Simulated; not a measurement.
Entries from a set of simulations; values are calculated unless marked as measured.

```
Quasi-harmonic thermodynamics of TePb (Fm-3m)
1.0
     0.00000    3.23482    3.23482
     3.23482    0.00000    3.23482
     3.23482    3.23482    0.00000
Te Pb
1 1
Direct
  0.50000 0.50000 0.50000
  0.00000 0.00000 0.00000
# method: DFT PBE+D3(BJ), scalar-relativistic, plane waves, PAW
# program: unnamed code
# settings of one run: cutoff 487.2 eV, 8×8×8 k-mesh, fixed occupations, highest temperature 800 K, 4×4×4 q-mesh
# cost: 5 runs, 29 min in all on 4 threads of Arm Neoverse V2, shared host (the runs of this entry)
# notes: The program’s warnings: thermal expansion settings. Between 298.15 and 750 K the bulk modulus falls by 57 % and the Grüneisen parameter grows; in this range the quasi-harmonic approximation, which lacks anharmonicity at fixed volume, tends to overshoot.
# settings of these figures: PBE+D3(BJ), 487.2 eV, k 8×8×8, q 4×4×4
# volume expansion coefficient at 298 K: 66.07 1e-6/K
# C_P at 298 K: 25.70 J/mol-atom/K
# entropy at 298 K: 55.17 J/mol-atom/K
# isothermal bulk modulus at 298 K: 37.11 GPa
# Grüneisen parameter at 298 K: 2.061
# volume at 298 K: 34.46 Å³/atom
# principal linear expansion coefficients at 298 K: 22.02, 22.02, 22.02 1e-6/K
```

[Logs are printed without paths, hosts, clocks, repeated set-up lines and the standing remarks that a program may print on its own settings, such as how far it seeks lower states.]

[Hosts, paths, dates, database ids (printed as entryN), source tags and the programs' standing remarks are cut or masked in the printed files.]

[A step with changed settings may run another functional than the one named; its input shows which.]
